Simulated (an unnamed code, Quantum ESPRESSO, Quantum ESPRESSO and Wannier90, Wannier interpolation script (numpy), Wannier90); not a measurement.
**Spin Hall response of HfBe2**

How well does HfBe2 turn a charge current into a spin current?

Program: Quantum ESPRESSO and Wannier90. Level of theory: PBE, plane waves, spinors with spin–orbit coupling; Wannier interpolation. Results are calculated unless marked as measured.

**1. The starting structure**

It takes space group P6/mmm (No. 191, hexagonal). Conventional cell: a = 3.780 Å, b = 3.780 Å, c = 3.170 Å, α = 90.00°, β = 90.00°, γ = 120.00°. Hf has 12 Be at 2.70 Å nearest. Nearest to Be lie 3 Be at 2.18 Å and 6 Hf at 2.70 Å. Farther neighbours are not listed.

The cell is taken from the Materials Project. The cell comes from a database of computed structures and need not be a phase that has been made.

**2. The state with spin–orbit coupling**

A spin Hall current needs spin–orbit coupling here, so the states are spinors from the start. The run fixes the density and the energy scale for the windows of the Wannier step.

The input, scf.in:

```
&control
  calculation = 'scf', prefix = 'w', outdir = './tmp', pseudo_dir = './pseudo'
/
&system
  ibrav = 0, nat = 3, ntyp = 2
  ecutwfc = 75
  occupations = 'smearing', smearing = 'fd', degauss = 0.003675
  nbnd = 49
  noncolin = .true., lspinorb = .true.
/
&electrons
  conv_thr = 1e-09, mixing_beta = 0.4, mixing_mode = 'plain', electron_maxstep = 100
/
CELL_PARAMETERS angstrom
 3.77950133 0.00000000 0.00000000
 -1.88975067 3.27314417 0.00000000
 0.00000000 0.00000000 3.16995820
ATOMIC_SPECIES
 Hf 1.0 Hf.upf
 Be 1.0 Be.upf
ATOMIC_POSITIONS crystal
 Hf 0.00000000 0.00000000 0.00000000
 Be 0.33333333 0.66666667 0.50000000
 Be 0.66666667 0.33333333 0.50000000
K_POINTS automatic
 6 6 7 0 0 0
```

Command:

```
$ OMP_NUM_THREADS=1 mpirun -n 4 pw.x -nk 4 -in scf.in > scf.out
```

The log of the run:

```text
[excerpt: banner, timings and solver notes left out]
Program PWSCF v.7.5 starts
     bravais-lattice index     =            0
     lattice parameter (alat)  =       7.1422  a.u.
     unit-cell volume          =     264.6365 (a.u.)^3
     number of atoms/cell      =            3
     number of atomic types    =            2
     number of electrons       =        20.00
     number of Kohn-Sham states=           49
     kinetic-energy cutoff     =      75.0000  Ry
     charge density cutoff     =     300.0000  Ry
     scf convergence threshold =      1.0E-09
     mixing beta               =       0.4000
     number of iterations used =            8  plain     mixing
     Exchange-correlation= PBE
                           (   1   4   3   4   0   0   0)
     Non magnetic calculation with spin-orbit
     celldm(1)=   7.142222  celldm(2)=   0.000000  celldm(3)=   0.000000
     celldm(4)=   0.000000  celldm(5)=   0.000000  celldm(6)=   0.000000
     crystal axes: (cart. coord. in units of alat)
               a(1) = (   1.000000   0.000000   0.000000 )
               a(2) = (  -0.500000   0.866025   0.000000 )
               a(3) = (   0.000000   0.000000   0.838724 )
     reciprocal axes: (cart. coord. in units 2 pi/alat)
               b(1) = (  1.000000  0.577350 -0.000000 )
               b(2) = (  0.000000  1.154701  0.000000 )
               b(3) = (  0.000000 -0.000000  1.192287 )
     PseudoPot. # 1 for Hf read from file:
     ./pseudo/Hf.upf
     Pseudo is Norm-conserving + core correction, Zval = 12.0
     Generated using ONCVPSP code by D. R. Hamann
     PseudoPot. # 2 for Be read from file:
     ./pseudo/Be.upf
     Pseudo is Norm-conserving, Zval =  4.0
     Generated using ONCVPSP code by D. R. Hamann
     atomic species   valence    mass     pseudopotential
     Hf               12.00     1.00000     Hf( 1.00)
     Be                4.00     1.00000     Be( 1.00)
     24 Sym. Ops., with inversion, found
   Cartesian axes
     site n.     atom                  positions (alat units)
         1        Hf     tau(   1) = (   0.0000000   0.0000000   0.0000000  )
         2        Be     tau(   2) = (  -0.0000000   0.5773503   0.4193620  )
         3        Be     tau(   3) = (   0.5000000   0.2886751   0.4193620  )
     number of k points=    28  Fermi-Dirac smearing, width (Ry)=  0.0037
                       cart. coord. in units 2pi/alat
        k(    1) = (   0.0000000   0.0000000   0.0000000), wk =   0.0039683
[... cut ...]
   -16.9922 -16.9922 -16.7750 -16.7750   6.8732   6.8732   7.1660   7.1660
     7.2099   7.2099  11.8455  11.8455  11.8704  11.8704  13.2806  13.2806
    15.1575  15.1575  15.2587  15.2587  20.3205  20.3205  20.3743  20.3743
    20.5214  20.5214  22.6147  22.6147  22.7723  22.7723  24.3853  24.3853
    25.8942  25.8942  26.0555  26.0555  26.3317  26.3317  30.4771  30.4771
    32.2589
          k = 0.3333 0.5774 0.3407 (  2904 PWs)   bands (ev):
   -87.6749 -87.6749 -87.6749 -87.6749 -50.2641 -50.2641 -24.6197 -24.6197
   -16.9623 -16.9623 -16.9192 -16.9192   7.0430   7.0430   7.2550   7.2550
     8.4313   8.4313  10.5410  10.5410  10.6035  10.6035  14.1227  14.1227
    16.2993  16.2993  16.4324  16.4324  18.5186  18.5186  19.2666  19.2666
    19.4580  19.4580  23.0123  23.0123  23.0815  23.0815  23.7087  23.7087
    26.7533  26.7533  27.6738  27.6738  27.9878  27.9878  30.2377  30.2377
    31.5003
          k = 0.3333 0.5774 0.5110 (  2925 PWs)   bands (ev):
   -87.6752 -87.6752 -87.6752 -87.6752 -50.2571 -50.2571 -24.6419 -24.6419
   -17.0297 -17.0297 -16.9382 -16.9382   7.1926   7.1926   7.2656   7.2656
     9.5366   9.5366   9.9488   9.9488  10.0643  10.0643  14.1697  14.1697
    16.9428  16.9428  17.1288  17.1288  18.3039  18.3039  18.7768  18.7768
    18.8077  18.8077  22.2092  22.2092  22.9709  22.9709  23.0109  23.0109
    27.1622  27.1622  28.3065  28.3065  28.5693  28.5693  28.7678  28.7678
    33.5292
     the Fermi energy is    10.7401 ev
!    total energy              =    -168.92673964 Ry
     estimated scf accuracy    <          9.8E-10 Ry
     smearing contrib. (-TS)   =      -0.00120047 Ry
     internal energy E=F+TS    =    -168.92553917 Ry
     The total energy is F=E-TS. E is the sum of the following terms:
     one-electron contribution =     -52.73046054 Ry
     hartree contribution      =      23.35184892 Ry
     xc contribution           =     -38.36711332 Ry
     ewald contribution        =    -101.17981423 Ry
     convergence has been achieved in   8 iterations
     XML data file, charge density, pseudopotentials, collected wavefunctions
     Called by init_run:
     Called by electrons:
     Called by c_bands:
     Called by *egterg:
     Called by h_psi:
                                        0.00s GPU  (     272 calls)
     General routines
     Parallel routines
=------------------------------------------------------------------------------=
   JOB DONE.
=------------------------------------------------------------------------------=
=------------------------------------------------------------------------------=
   JOB DONE.
=------------------------------------------------------------------------------=
```

It took 32 s on 4 MPI ranks of Arm Neoverse V1, shared host; 2.2 min of CPU time.

Read from the output:

* Fermi energy: 10.74 eV

The run, held to time reversal, converged; its Fermi energy lies at 10.74 eV on this program's zero.

**3. States along a path**

A path that lies mostly off the mesh serves as the test of the interpolation.

The input, bands.in:

```
&control
  calculation = 'bands', prefix = 'w', outdir = './tmp', pseudo_dir = './pseudo', verbosity = 'low'
/
&system
  ibrav = 0, nat = 3, ntyp = 2
  ecutwfc = 75
  occupations = 'smearing', smearing = 'fd', degauss = 0.003675
  nbnd = 49
  noncolin = .true., lspinorb = .true.
/
&electrons
  conv_thr = 1e-09, mixing_beta = 0.4, mixing_mode = 'plain', electron_maxstep = 100, diago_full_acc = .true.
/
CELL_PARAMETERS angstrom
 3.77950133 0.00000000 0.00000000
 -1.88975067 3.27314417 0.00000000
 0.00000000 0.00000000 3.16995820
ATOMIC_SPECIES
 Hf 1.0 Hf.upf
 Be 1.0 Be.upf
ATOMIC_POSITIONS crystal
 Hf 0.00000000 0.00000000 0.00000000
 Be 0.33333333 0.66666667 0.50000000
 Be 0.66666667 0.33333333 0.50000000
K_POINTS crystal_b
6
 0.00000000 0.00000000 0.00000000 10
 0.50000000 -0.00000000 0.00000000 10
 0.33333333 0.33333333 0.00000000 10
 0.00000000 0.00000000 0.00000000 10
 0.00000000 0.00000000 0.50000000 10
 0.50000000 -0.00000000 0.50000000 10
```

Command:

```
$ OMP_NUM_THREADS=1 mpirun -n 4 pw.x -nk 4 -in bands.in > bands.out
```

The log of the run:

```text
[excerpt: banner, timings and solver notes left out]
[banner, memory and clock lines left out]
     bravais-lattice index     =            0
     lattice parameter (alat)  =       7.1422  a.u.
     unit-cell volume          =     264.6365 (a.u.)^3
     number of atoms/cell      =            3
     number of atomic types    =            2
     number of electrons       =        20.00
     number of Kohn-Sham states=           49
     kinetic-energy cutoff     =      75.0000  Ry
     charge density cutoff     =     300.0000  Ry
     Exchange-correlation= PBE
[...]
-87.6776 -87.6776 -87.6720 -87.6720 -50.2569 -50.2569 -24.6430 -24.6430
   -17.0521 -17.0521 -16.9157 -16.9157   6.5877   6.5877   8.8072   8.8072
     9.0479   9.0479   9.0687   9.0687  10.1105  10.1105  15.2426  15.2426
    15.6956  15.6956  17.5660  17.5660  18.6742  18.6742  19.4102  19.4102
    19.4627  19.4627  20.0346  20.0346  23.0791  23.0791  23.3314  23.3314
    25.8523  25.8523  25.8801  25.8801  30.0219  30.0219  32.4971  32.4971
    33.1314
     XML data file, pseudopotentials, collected wavefunctions
                                        0.00s GPU  (     702 calls)
                                        0.00s GPU  (     702 calls)
```

Wall time 55 s (4 MPI ranks); 3.6 min of CPU time.

**4. States on the Wannier mesh**

This interface needs every point of a uniform mesh, without symmetry, and many empty states for the outer window.

The input, nscf.in:

```
&control
  calculation = 'nscf', prefix = 'w', outdir = './tmp', pseudo_dir = './pseudo', verbosity = 'low'
/
&system
  ibrav = 0, nat = 3, ntyp = 2
  ecutwfc = 75
  occupations = 'smearing', smearing = 'fd', degauss = 0.003675
  nbnd = 82
  noncolin = .true., lspinorb = .true.
  nosym = .true., noinv = .true.
/
&electrons
  conv_thr = 1e-09, mixing_beta = 0.4, mixing_mode = 'plain', electron_maxstep = 100, diago_full_acc = .true.
/
CELL_PARAMETERS angstrom
 3.77950133 0.00000000 0.00000000
 -1.88975067 3.27314417 0.00000000
 0.00000000 0.00000000 3.16995820
ATOMIC_SPECIES
 Hf 1.0 Hf.upf
 Be 1.0 Be.upf
ATOMIC_POSITIONS crystal
 Hf 0.00000000 0.00000000 0.00000000
 Be 0.33333333 0.66666667 0.50000000
 Be 0.66666667 0.33333333 0.50000000
K_POINTS crystal
64
 0.0000000000 0.0000000000 0.0000000000 0.01562500
 0.0000000000 0.0000000000 0.2500000000 0.01562500
 0.0000000000 0.0000000000 0.5000000000 0.01562500
 ... (the rest of the uniform mesh)
```

Command:

```
$ OMP_NUM_THREADS=1 mpirun -n 4 pw.x -nk 4 -in nscf.in > nscf.out
```

The log of the run:

```text
[excerpt: banner, timings and solver notes left out]
[banner, memory and clock lines left out]
     bravais-lattice index     =            0
     lattice parameter (alat)  =       7.1422  a.u.
     unit-cell volume          =     264.6365 (a.u.)^3
     number of atoms/cell      =            3
     number of atomic types    =            2
     number of electrons       =        20.00
     number of Kohn-Sham states=           82
     kinetic-energy cutoff     =      75.0000  Ry
     charge density cutoff     =     300.0000  Ry
[...]
31.7563  31.7563  32.0417  32.0417  33.3496  33.3496  35.4722  35.4722
    36.5655  36.5655  36.9153  36.9153  38.8620  38.8620  41.2366  41.2366
    41.5299  41.5299  42.3290  42.3290  42.5509  42.5509  44.1272  44.1272
    45.4763  45.4763  46.8202  46.8202  47.4376  47.4376  47.7427  47.7427
    49.4931  49.4931
     the Fermi energy is    10.8525 ev
     (compare with:    10.7401 eV, computed in scf)
     XML data file, pseudopotentials, collected wavefunctions
                                        0.00s GPU  (     573 calls)
                                        0.00s GPU  (     573 calls)
```

Run time: 1.9 min. Hardware: 4 MPI ranks.

**5. The interface to Wannier90**

Overlaps between neighbouring points give spreads and the position operator; the spin matrices serve the spin current.

The input, pw2wan.in:

```
&inputpp
  outdir = './tmp', prefix = 'w', seedname = 'w'
  write_mmn = .true., write_amn = .true., write_spn = .true., spn_formatted = .true.
/
```

Command:

```
$ OMP_NUM_THREADS=1 mpirun -n 4 pw2wannier90.x -in pw2wan.in > pw2wannier90.out
```

The log of the run:

```text
[excerpt: banner, timings and solver notes left out]
[banner, memory and clock lines left out]
     Reading nscf_save data
     ./tmp/w.save/
     IMPORTANT: XC functional enforced from input :
     Exchange-correlation= PBE
                           (   1   4   3   4   0   0   0)
     Any further DFT definition will be discarded
     Please, verify this is what you really want
     Reading collected, re-writing distributed wavefunctions
      Spin CASE ( non-collinear )
  Wannier mode is: standalone
  -----------------
  *** Reading nnkp
  -----------------
[...]
0.000000    0.000000    0.000000  1  1  1    1.000000
[... cut ...]
  *** Compute  A projections
  Number of local k points =       64
  AMN calculated
  ---------------
  *** Compute  M
  ---------------
  Number of local k points =       64
  MMN calculated
  ------------------
  *** Compute  Spin
  ------------------
  Number of local k points =       64
  SPIN calculated
  *** Orbital terms are not computed
  *** SHC terms are not computed
  ----------------
  *** Write bands
  ----------------
  *** Plot info is not printed
  *** Parity info is not printed
  ------------
  *** Stop pp
  ------------
     Internal routines:
     Internal routines:
```

Elapsed: 30 s, on 4 MPI ranks.

**6. Wannier90**

The subspace is chosen for smoothness across the zone with the frozen states kept; with no localisation steps the functions are the projections of the trial orbitals on that subspace.

The input, w.win:

```
num_wann = 34
num_bands = 70
exclude_bands = 1-12
dis_win_max = 46.69
dis_froz_max = 13.74
dis_num_iter = 100
dis_conv_tol = 1e-7
dis_mix_ratio = 0.8
num_iter = 0
conv_tol = 1e-6
conv_window = 4
num_print_cycles = 50
guiding_centres = true
spinors = true
spn_formatted = true
write_u_matrices = true
begin projections
f=0.000000,0.000000,0.000000:s;p;d
f=0.333333,0.666667,0.500000:s;p
f=0.666667,0.333333,0.500000:s;p
end projections
begin unit_cell_cart
ang
 3.77950133 0.00000000 0.00000000
 -1.88975067 3.27314417 0.00000000
 0.00000000 0.00000000 3.16995820
end unit_cell_cart
begin atoms_frac
Hf 0.00000000 0.00000000 0.00000000
Be 0.33333333 0.66666667 0.50000000
Be 0.66666667 0.33333333 0.50000000
end atoms_frac
mp_grid = 4 4 4
begin kpoints
 0.0000000000 0.0000000000 0.0000000000
 0.0000000000 0.0000000000 0.2500000000
 0.0000000000 0.0000000000 0.5000000000
 ... (the rest of the uniform mesh)
end kpoints
```

Command:

```
$ OMP_NUM_THREADS=1 mpirun -n 4 wannier90.x w > wannier90.out
```

The log of the run:

```text
[excerpt: banners, tables of k-points and intermediate centres left out]
                                    SYSTEM
                                    ------
                              Lattice Vectors (Ang)
                    a_1     3.779501   0.000000   0.000000
                    a_2    -1.889751   3.273144   0.000000
                    a_3     0.000000   0.000000   3.169958
                   Unit Cell Volume:      39.21509  (Ang^3)
                        Reciprocal-Space Vectors (Ang^-1)
                    b_1     1.662438   0.959809  -0.000000
                    b_2     0.000000   1.919618   0.000000
                    b_3     0.000000  -0.000000   1.982104
 *----------------------------------------------------------------------------*
 |   Site       Fractional Coordinate          Cartesian Coordinate (Ang)     |
 +----------------------------------------------------------------------------+
 | hf   1   0.00000   0.00000   0.00000   |    0.00000   0.00000   0.00000    |
 | be   1   0.33333   0.66667   0.50000   |   -0.00000   2.18210   1.58498    |
 | be   2   0.66667   0.33333   0.50000   |    1.88975   1.09105   1.58498    |
 *----------------------------------------------------------------------------*
                                ------------
                                K-POINT GRID
                                ------------
             Grid size =  4 x  4 x  4      Total points =   64
 *---------------------------------- MAIN ------------------------------------*
 |  Number of Wannier Functions               :                34             |
 |  Number of Objective Wannier Functions     :                34             |
[... cut ...]
  WF centre and spread    2  ( -0.000000,  0.000000,  0.000000 )     2.38728660
  WF centre and spread    3  ( -0.000000,  0.000000, -0.000000 )     2.53524990
  WF centre and spread    4  ( -0.000000, -0.000000, -0.000000 )     2.53524990
  WF centre and spread    5  (  0.000000, -0.000000,  0.000000 )     2.53575230
  WF centre and spread    6  (  0.000000, -0.000000, -0.000000 )     2.53575230
  WF centre and spread    7  (  0.000000, -0.000000,  0.000000 )     2.53574411
  WF centre and spread    8  (  0.000000, -0.000000,  0.000000 )     2.53574411
  WF centre and spread    9  ( -0.000000,  0.000000, -0.000000 )     1.40234510
  WF centre and spread   10  ( -0.000000, -0.000000,  0.000000 )     1.40234510
  WF centre and spread   11  (  0.000000, -0.000000, -0.000000 )     1.24601612
  WF centre and spread   12  ( -0.000000, -0.000000, -0.000000 )     1.24601612
  WF centre and spread   13  (  0.000000,  0.000000, -0.000000 )     1.24601584
  WF centre and spread   14  ( -0.000000,  0.000000, -0.000000 )     1.24601584
  WF centre and spread   15  ( -0.000000, -0.000000, -0.000000 )     1.50036209
  WF centre and spread   16  (  0.000000,  0.000000,  0.000000 )     1.50036209
  WF centre and spread   17  (  0.000000, -0.000000,  0.000000 )     1.50036289
  WF centre and spread   18  ( -0.000000, -0.000000,  0.000000 )     1.50036289
  WF centre and spread   19  ( -0.000012,  2.182103,  1.584979 )     1.14952129
  WF centre and spread   20  ( -0.000012,  2.182103,  1.584979 )     1.14952129
  WF centre and spread   21  ( -0.000003,  2.182098,  1.584979 )     0.96558404
  WF centre and spread   22  ( -0.000003,  2.182098,  1.584979 )     0.96558404
  WF centre and spread   23  (  0.000009,  2.191772,  1.584979 )     0.99203660
  WF centre and spread   24  (  0.000009,  2.191772,  1.584979 )     0.99203660
  WF centre and spread   25  ( -0.000002,  2.172187,  1.584979 )     0.99203841
  WF centre and spread   26  ( -0.000002,  2.172187,  1.584979 )     0.99203841
  WF centre and spread   27  (  1.889763,  1.091041,  1.584979 )     1.14952128
  WF centre and spread   28  (  1.889763,  1.091041,  1.584979 )     1.14952128
  WF centre and spread   29  (  1.889754,  1.091046,  1.584979 )     0.96558403
  WF centre and spread   30  (  1.889754,  1.091046,  1.584979 )     0.96558403
  WF centre and spread   31  (  1.889742,  1.081372,  1.584979 )     0.99203659
  WF centre and spread   32  (  1.889742,  1.081372,  1.584979 )     0.99203659
  WF centre and spread   33  (  1.889752,  1.100957,  1.584979 )     0.99203839
  WF centre and spread   34  (  1.889752,  1.100957,  1.584979 )     0.99203839
  Sum of centres and spreads ( 15.118005, 26.185153, 25.359666 )    50.17499115
         Spreads (Ang^2)       Omega I      =    28.750492150
        ================       Omega D      =     0.001124718
                               Omega OD     =    21.423374308
    Final Spread (Ang^2)       Omega Total  =    50.174991176
 Writing checkpoint file w.chk... done
 *---------------------------------------------------------------------------*
 |                               PLOTTING                                    |
 *---------------------------------------------------------------------------*
 *===========================================================================*
 *===========================================================================*
 All done: wannier90 exiting
```

Hardware: 4 MPI ranks.

Numbers from this step:

```yaml
gauge_invariant_spread: 28.75 Å²
diagonal_spread: 0.001125 Å²
off_diagonal_spread: 21.42 Å²
total_spread: 50.17 Å²
```

[end of part 1 of 3]

[Logs and program files are shortened in this print: banners, set-up blocks, solver, clock and traceback lines can be left out without a mark of their own.]

[Logs are printed without paths, hosts, clocks, repeated set-up lines and the standing remarks that a program may print on its own settings, such as how far it seeks lower states.]

[Hosts, paths, dates, database ids (printed as entryN), source tags and the programs' standing remarks are cut or masked in the printed files.]

[Where a cell is said to come from a database of computed structures, the database is the Materials Project.]

[Lattice constants of own cells that a recipe calls measured were typed without a cited source.]
